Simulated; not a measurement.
# Quasiparticle gap of FeSi (Fersilicite), part 2 of 2

How far does one-shot GW move the HSE06 gap of FeSi (Fersilicite)?

HSE06, then G0W0 on it, plane waves, PAW. Known limits of the many-body steps: finite bands, screening cutoff and k mesh; no spin-orbit coupling in G0W0; no spin polarisation.

So far. Step 2 (HSE06 levels on the mesh and at listed points): Over mesh and listed points the gap is 1.478 eV, from k = (0.000, 0.000, 0.250) to k = (0.000, 0.250, 0.250). The least direct gap found is 1.537 eV, at k = (0.000, 0.000, 0.333).

The database entry behind the starting cell differs from later determinations by our own check (about 0.5 % short), so it need not match the best structure at ambient conditions.

In doubt: masses and optical values from hybrid runs of this build are listed as unsure (step 3), which bears on the screening that GW takes from such a start; one-shot GW on d or f shells is unsure (step 3), so the values of those runs are not to be relied on.

### Step 3. One-shot GW

G0W0 replaces the xc potential by a self-energy built once from the orbitals of the start. Levels are corrected in the window of bands that the input names, at points of the mesh.

This step: G0W0 on HSE06, plane waves, PAW.

input.yaml

```yaml
crystal:
  lattice:
    - [4.467, 0.0, 0.0]
    - [0.0, 4.467, 0.0]
    - [0.0, 0.0, 4.467]
  atoms:
    - { symbol: Fe, position: [0.1346997115, 0.1346997115, 0.1346997115] }
    - { symbol: Fe, position: [0.3653002885, 0.8653002885, 0.6346997115] }
    - { symbol: Fe, position: [0.6346997115, 0.3653002885, 0.8653002885] }
    - { symbol: Fe, position: [0.8653002885, 0.6346997115, 0.3653002885] }
    - { symbol: Si, position: [0.8402905842, 0.8402905842, 0.8402905842] }
    - { symbol: Si, position: [0.6597094158, 0.1597094158, 0.3402905842] }
    - { symbol: Si, position: [0.3402905842, 0.6597094158, 0.1597094158] }
    - { symbol: Si, position: [0.1597094158, 0.3402905842, 0.6597094158] }
kpoints:
  mp_grid: { grid: [4, 4, 4] }
hamiltonian:
  xc: hse06
scf:
  occupations: { method: fixed }
gw:
  n_empty_bands: 705
  ecut_chi: 230.0
  qp_bands: [v2, c2]
  qp_kpoints: band_edges
  screening: { model: contour_deformation }
```

The run is started by

```bash
dft run input.yaml --threads 3 --pin off --max-ram 92160MiB --backend cuda --events-out ev --progress --plain --runs-dir out --devices 1 --max-vram 13GiB  # rebuilt from the run's record
```

Numbers of over 12 decimals in the logs are rounded to 6 here.

What it wrote:

```text
GPUs: using 1 of 1 available (devices: 1).
[...]
GPU FFT provider: cuFFT
GPU libraries: cuBLAS 13.8.2, cuFFT 12.4.0, cuSOLVER 12.3.4
Crystal: 8 atoms, lattice volume = 89.135 Å³
Basis set: ecut = 420 eV, 1743 PW (Γ)
Bands: 48, of which v1, the nominal top of the filled ones, is band 40 counted from 1 (39 counted from 0)
Symmetry: 12 space group operations
[...]
k-points: 11 of 64 (time reversal used)
[...]
GPU buffer pool allocated for 27000 grid points (all kernels)
[...]
SCF iter   1: F=—  HF=-20469.268192 eV  |F-HF|=—  |Δ(HF+E_count)|=         —  Δρ=1.22e-2  dr2=3.78e-2  ethr=1.77e-3  ⟨swp⟩=6.1  Hψ=2594  notcnv=0
[...]
SCF iter   6: F=-20469.256981 eV  HF=-20469.256981 eV  |F-HF|=1.03e-7  |Δ(HF+E_count)|=   5.35e-6  Δρ=2.75e-5  dr2=3.32e-7  ethr=4.89e-8  ⟨swp⟩=3.0  Hψ=1357  notcnv=0
SCF 1 stopped early in 6 iterations: F = -20469.256981 eV  dr2 = 3.32e-7
[...]
GPU FFT provider: cuFFT
GPU libraries: cuBLAS 13.8.2, cuFFT 12.4.0, cuSOLVER 12.3.4
[...]
GPU buffer pool allocated for 27000 grid points (all kernels)
[...]
Frozen-core exchange: fock
SCF iter   1: F=—  HF=-20460.992278 eV  |F-HF|=—  |Δ(HF+E_count)|=         —  Δρ=1.93e-2  dr2=1.48e-1  ethr=4.15e-9  ⟨swp⟩=9.2  Hψ=4314  notcnv=0
[...]
SCF iter   8: F=-20461.254471 eV  HF=-20461.254482 eV  |F-HF|=1.11e-5  |Δ(HF+E_count)|=   1.13e-4  Δρ=3.11e-4  dr2=5.36e-5  ethr=4.15e-9  ⟨swp⟩=6.4  Hψ=2697  notcnv=0
SCF 2 stopped early in 8 iterations: F = -20461.254471 eV  dr2 = 5.36e-5
[...]
hybrid outer 1: dexx = +5.735e-1 eV, tail = 1.35e-3 eV
GPU FFT provider: cuFFT
GPU libraries: cuBLAS 13.8.2, cuFFT 12.4.0, cuSOLVER 12.3.4
GPU buffer pool allocated for 27000 grid points (all kernels)
[...]
Frozen-core exchange: fock
SCF iter   1: F=—  HF=-20461.254991 eV  |F-HF|=—  |Δ(HF+E_count)|=         —  Δρ=5.72e-4  dr2=2.37e-4  ethr=8.46e-6  ⟨swp⟩=3.0  Hψ=1337  notcnv=0
[...]
SCF iter   7: F=-20461.255004 eV  HF=-20461.255004 eV  |F-HF|=1.12e-8  |Δ(HF+E_count)|=   8.17e-9  Δρ=3.86e-6  dr2=7.63e-9  ethr=1.79e-10  ⟨swp⟩=4.4  Hψ=1416  notcnv=0  defer=8
SCF 3 converged in 7 iterations: F = -20461.255004 eV  dr2 = 7.63e-9
[...]
GPU FFT provider: cuFFT
GPU libraries: cuBLAS 13.8.2, cuFFT 12.4.0, cuSOLVER 12.3.4
GPU buffer pool allocated for 27000 grid points (all kernels)
[...]
Frozen-core exchange: fock
SCF iter   1: F=—  HF=-20461.255007 eV  |F-HF|=—  |Δ(HF+E_count)|=         —  Δρ=1.64e-5  dr2=9.26e-8  ethr=8.31e-9  ⟨swp⟩=3.6  Hψ=1213  notcnv=0
[...]
SCF iter   3: F=-20461.255007 eV  HF=-20461.255007 eV  |F-HF|=5.91e-8  |Δ(HF+E_count)|=   1.17e-8  Δρ=1.23e-5  dr2=6.58e-8  ethr=7.65e-11  ⟨swp⟩=4.3  Hψ=1550  notcnv=0  defer=2
SCF 4 converged in 3 iterations: F = -20461.255007 eV  dr2 = 6.58e-8
[...]
NSCF: frozen V_eff on 11 k-points
Exchange-term sweep: 0 of 11 (spin, k) points
Exchange-term sweep: 1 of 11 (spin, k) points
Exchange-term sweep: 2 of 11 (spin, k) points
Exchange-term sweep: 3 of 11 (spin, k) points
Exchange-term sweep: 4 of 11 (spin, k) points
Exchange-term sweep: 5 of 11 (spin, k) points
Exchange-term sweep: 6 of 11 (spin, k) points
Exchange-term sweep: 7 of 11 (spin, k) points
Exchange-term sweep: 8 of 11 (spin, k) points
Exchange-term sweep: 9 of 11 (spin, k) points
Exchange-term sweep: 10 of 11 (spin, k) points
Exchange-term sweep: 11 of 11 (spin, k) points
G₀W₀ screening: q 1/11
[... further progress lines ...]
[...]
Free energy (F): -20461.255007 eV
Frozen-core exchange: fock
[...]
Internal energy: -20461.255007 eV  (E = F + TS)
E sigma→0 (E₀):  -20461.255007 eV
Fermi energy:    15.685839 eV
[...]
--- Band table (eV; the first three rows and the last of 11) ---
  k-point 0: bands = [... 36 lower, 15.1658, 15.1658, 15.2325, 15.2325, 17.5715, 17.5715, 17.5715]
  k-point 1: bands = [... 36 lower, 14.7592, 15.1160, 15.2688, 15.6858, 17.2312, 17.4909, 18.2812]
  k-point 2: bands = [... 36 lower, 14.8511, 14.8511, 15.4313, 15.4313, 17.2345, 17.2345, 18.5332]
  k-point 10: bands = [... 36 lower, 14.8727, 14.8727, 14.8727, 14.8727, 17.5946, 17.5946, 17.5946]
  guard bands above this table: 5 of the run's 48 bands. The solve was not asked for them (output.publish_guard_bands: true or output.eigenvalues: true publishes all)
--- G₀W₀: contour deformation, 7 samples at zero and on the imaginary axis and 1 off it, 64 q-points, 705 empty bands' worth ---
  eigenvalues of the whole cell's RPA ε∞ on this k-mesh (on a slab, of 1 + 4πα/V) = 14.3337, 14.3337, 14.3337; static W/v taken at q = 0 is 0.069766
  bands read: the sum over 745 bands ends inside a degenerate multiplet in 8 slots, whose members it reads at an even weight; the widest, k=10: bands 745 to 748 (counted from 1) at 1/4 each
  gw.qp_kpoints: band_edges: 11 of 11 stored k-points solved, in 1 pass; an edge of the gap read off the rows below is read off those points alone
    ik  band        ε_KS         Σx   Σc(E_QP)       V_xc       Z   E_QP_lin       E_QP  E_QP is
     0    39     15.2325   -35.1634     4.9277   -31.6469  0.6942    16.6140    16.6439  root
     0    40     15.2325   -35.1634     4.9277   -31.6469  0.6942    16.6140    16.6439  root
     0    41     17.5715   -24.4517    -4.4665   -29.3376  0.7032    17.9935    17.9909  root
     0    42     17.5715   -24.4517    -4.4665   -29.3376  0.7032    17.9935    17.9909  root
     1    39     15.2688   -34.1624     4.6294   -30.8631  0.6995    16.5734    16.5989  root
     1    40     15.6858   -28.0137     2.8820   -25.9637  0.7356    16.5106    16.5178  root
     1    41     17.2312   -24.2721    -4.7265   -29.3944  0.7013    17.6291    17.6270  root
     1    42     17.4909   -24.1313    -4.6719   -29.1881  0.7026    17.8779    17.8757  root
     2    39     15.4313   -31.9719     4.0578   -29.0739  0.7143    16.5739    16.5912  root
     2    40     15.4313   -31.9719     4.0578   -29.0739  0.7143    16.5739    16.5912  root
     2    41     17.2345   -23.8946    -4.8737   -29.1302  0.7018    17.5981    17.5964  root
     2    42     17.2345   -23.8946    -4.8737   -29.1302  0.7018    17.5981    17.5964  root
     3    39     15.1679   -34.1233     4.6193   -30.8346  0.6972    16.4721    16.4985  root
     3    40     15.6078   -28.5833     2.7606   -26.6769  0.7284    16.4544    16.4620  root
     3    41     17.1637   -24.2532    -4.7560   -29.4025  0.7011    17.5590    17.5571  root
     3    42     17.5835   -23.4263    -4.9231   -28.6701  0.7025    17.9059    17.9042  root
     4    39     15.2867   -31.2164     3.6543   -28.6476  0.7121    16.3569    16.3722  root
     4    40     15.2867   -31.2164     3.6543   -28.6476  0.7121    16.3569    16.3722  root
     4    41     17.3790   -23.6582    -4.8417   -28.8452  0.7029    17.7259    17.7242  root
     4    42     17.3790   -23.6582    -4.8417   -28.8452  0.7029    17.7259    17.7242  root
     5    39     15.2820   -31.5014     3.6351   -28.9640  0.7096    16.3642    16.3798  root
     5    40     15.2820   -31.5014     3.6351   -28.9640  0.7096    16.3642    16.3798  root
     5    41     17.3292   -23.8579    -4.8088   -29.0293  0.7023    17.6936    17.6918  root
     5    42     17.3292   -23.8579    -4.8088   -29.0293  0.7023    17.6936    17.6918  root
     6    39     15.0519   -31.8180     3.7293   -29.2214  0.7020    16.1661    16.1845  root
     6    40     15.0519   -31.8180     3.7293   -29.2214  0.7020    16.1661    16.1845  root
     6    41     17.5718   -22.9615    -4.6779   -27.9566  0.7080    17.8905    17.8890  root
     6    42     17.5718   -22.9615    -4.6779   -27.9566  0.7080    17.8905    17.8890  root
     7    39     14.9940   -32.2992     4.2864   -29.2239  0.7021    16.1826    16.2051  root
     7    40     15.5308   -28.5679     2.5123   -26.8833  0.7243    16.3513    16.3584  root
     7    41     17.1863   -24.3245    -4.7617   -29.4803  0.7004    17.5824    17.5804  root
     7    42     17.6236   -22.9253    -4.9988   -28.2092  0.7040    17.9100    17.9088  root
     8    39     15.2138   -30.9173     3.3204   -28.6345  0.7091    16.2377    16.2515  root
     8    40     15.2138   -30.9173     3.3204   -28.6345  0.7091    16.2377    16.2515  root
     8    41     17.3818   -23.7519    -4.8456   -28.9465  0.7023    17.7326    17.7308  root
     8    42     17.3818   -23.7519    -4.8456   -28.9465  0.7023    17.7326    17.7308  root
     9    39     15.0508   -31.3482     3.3997   -29.0216  0.7026    16.1079    16.1239  root
     9    40     15.0508   -31.3482     3.3997   -29.0216  0.7026    16.1079    16.1239  root
     9    41     17.4683   -23.6327    -4.8381   -28.8085  0.7028    17.8076    17.8059  root
     9    42     17.4683   -23.6327    -4.8381   -28.8085  0.7028    17.8076    17.8059  root
    10    39     14.8727   -30.9525     3.2414   -28.7507  0.6997    15.8966    15.9123  root
    10    40     14.8727   -30.9525     3.2414   -28.7507  0.6997    15.8966    15.9123  root
    10    41     17.5946   -23.5553    -5.0355   -28.9016  0.7002    17.9070    17.9055  root
    10    42     17.5946   -23.5553    -5.0355   -28.9016  0.7002    17.9070    17.9055  root
```

Elapsed: 1.8 min, on 1 × NVIDIA H100 80GB HBM3 (shared by 6 runs) with 3 threads of AMD EPYC 7R13 (Zen 3), shared host; peak memory 2.6 GiB.

This step gave:

```
bands summed                                    : 745
RPA ε∞ on this mesh (eigenvalues)               : 14.33, 14.33, 14.33
plane waves in the screening matrix             : 739
q-points in the mesh                            : 64
G0W0 gap over the corrected points              : 0.9132 eV
k of the valence top                            : 0, 0, 0
k of the conduction bottom                      : 0, 0.25, 0.25
starting gap on the mesh                        : 1.478 eV
Z at the valence top                            : 0.6942
Z at the conduction bottom                      : 0.7011
least direct G0W0 gap over the corrected points : 1.005 eV
```

Over all 11 irreducible mesh points the G0W0 gap is 0.913 eV, from k = Γ to k = (0.000, 0.250, 0.250). The HSE06 gap of this run on the mesh is 1.478 eV. Other states bound it: the two that bound the G0W0 gap lie 1.931 eV apart in HSE06, so state for state the correction is 0.913 − 1.931 = −1.018 eV, while gap against gap it is 0.913 − 1.478 = −0.565 eV.

Labels follow the order of the start: v1 is the top filled band, c1 the lowest empty one; levels that stay degenerate share a row, the window can cut a multiplet, doubted levels are not marked in this list, bands outside the window were not corrected, and the list may be a part of the corrected levels. Levels before and after the correction, in eV, zero at the valence-band top of each column:

```
       conduction bottom  valence top
HSE06               1.48         0.00
 G0W0               0.91         0.00
```

```
                  level  occupation  energy (eV)
HSE06           Γ v2-v1           2       -0.453
HSE06           Γ c1-c2           0        1.886
HSE06  (0 0.25 0.25) v2           2       -0.518
HSE06  (0 0.25 0.25) v1           2       -0.078
HSE06  (0 0.25 0.25) c1           0        1.478
HSE06  (0 0.25 0.25) c2           0        1.898
 G0W0           Γ v2-v1           2        0.000
 G0W0           Γ c1-c2           0        1.347
 G0W0  (0 0.25 0.25) v2           2       -0.145
 G0W0  (0 0.25 0.25) v1           2       -0.182
 G0W0  (0 0.25 0.25) c1           0        0.913
 G0W0  (0 0.25 0.25) c2           0        1.260
```

The parts of the quasiparticle energy for the two states that bound the G0W0 gap, in eV on the run's own scale (QP = start + Σx + Σc − Vxc, with Σc at the quasiparticle energy):

```
             edge                      k  band   start       Σx      Σc      Vxc      Z      QP
      valence top                      Γ    39  15.232  −35.163   4.928  −31.647  0.694  16.644
conduction bottom  (0.000, 0.250, 0.250)    41  17.164  −24.253  −4.756  −29.402  0.701  17.557
```

For a hybrid start, Vxc holds its share of exact exchange.

### Step 4. The runs together

Each gap is the least one over the points named; times are wall times on shared hosts, not benchmarks. A G0W0 time includes the run's own self-consistent start. Runs with listed points see these and the mesh alone, so an edge that moves elsewhere is missed.

```
     level   mesh       files, cutoff  bands summed, screening                          points  gap (eV)            valence top      conduction bottom  least direct gap (eV)     time
     HSE06  4×4×4  soft_2 PAW, 420 eV                        -          mesh and listed points     1.478  (0.000, 0.000, 0.250)  (0.000, 0.250, 0.250)                  1.537     21 s
G0W0@HSE06  4×4×4  soft_2 PAW, 420 eV              745, 230 eV  all 11 irreducible mesh points     0.913                      Γ  (0.000, 0.250, 0.250)                  1.005  1.8 min
```

### Step 5. Summary of results

```yaml
hse06_gap_over_mesh_and_listed_points: 1.478 eV, from k = (0.000, 0.000, 0.250) to k = (0.000, 0.250, 0.250)
g0w0_hse06_gap_over_all_11_irreducible_mesh_points: 0.913 eV, from k = Γ to k = (0.000, 0.250, 0.250)
gw_settings: 4×4×4 mesh, 705 empty bands, screening to 230 eV
known_limits: finite bands, screening cutoff and k mesh; no spin-orbit coupling in G0W0; no spin polarisation
```

In words: Over all 11 irreducible mesh points the G0W0 gap is 0.913 eV, from k = Γ to k = (0.000, 0.250, 0.250). The HSE06 gap of this run on the mesh is 1.478 eV. Other states bound it: the two that bound the G0W0 gap lie 1.931 eV apart in HSE06, so state for state the correction is 0.913 − 1.931 = −1.018 eV, while gap against gap it is 0.913 − 1.478 = −0.565 eV. The valence state moves by 16.644 − 15.232 = +1.412 eV and the conduction state by 17.557 − 17.164 = +0.393 eV, on the run's own scale; how far single levels stand from their limit in bands is not shown. Both edges that HSE06 shows over mesh and listed points lie at k points where levels were corrected. G0W0 has the valence top at another k point than that. Levels at other points were not corrected, so a lower G0W0 gap elsewhere in the zone is not ruled out. No second run with other bands and screening cutoff is shown, so the distance to the basis limit is not known. On another start, G0W0@r2SCAN runs of this series (4×4×4 mesh, soft_2 PAW; not shown as steps) give 0.526 eV with 156 bands and 69 eV, 0.391 eV with 368 bands and 138 eV and 0.378 eV with 745 bands and 230 eV. G0W0 on other starts in this series, not shown as steps and not all at these settings: 0.378 eV on r2SCAN (4×4×4, soft_2 PAW, 745 bands, 230 eV) and 1.102 eV on PBE0 (4×4×4, soft_2 PAW, 745 bands, 230 eV). The G0W0 runs are scalar-relativistic. The runs have no spin polarisation, and the cell holds Fe; whether a magnetic state lies lower is not shown here. Where d states form a band edge, one-shot GW is known to depend on its start; the orbital character of the edges was not analysed here. No pair of G0W0 runs that differ in the mesh alone is shown (4×4×4 is a supercell whose nearest images lie 18 Å apart), so the error from the mesh is not known here. G0W0 is shown with one set of atomic data (soft_2 PAW), so the error from the files is not known here.

[Paths, hosts, dates, memory and timing lines, banners, echoed tables and standing remarks are left out of the program output.]

[Logs are printed without paths, hosts, clocks, repeated set-up lines and the standing remarks that a program may print on its own settings, such as how far it seeks lower states.]

[Runs of the session that timed out or met a known fault of the program may be left out.]

[Cells called generated may have been cut or substituted from an entry of the Crystallography Open Database or the Materials Project.]

[Hosts, paths, dates, database ids (printed as entryN), source tags and the programs' standing remarks are cut or masked in the printed files.]

[Where an RPA ε∞ is given, it is that of the G0W0 mesh and is not shown converged in it. Names of k-points follow the symmetry that the program found, which can be lower than the space group named. Band edges on a path are those of the sampled points; other points can move an edge, and change direct to indirect where valleys lie close.]

[Hybrid gaps are those of their k-mesh and are not shown converged in it.]
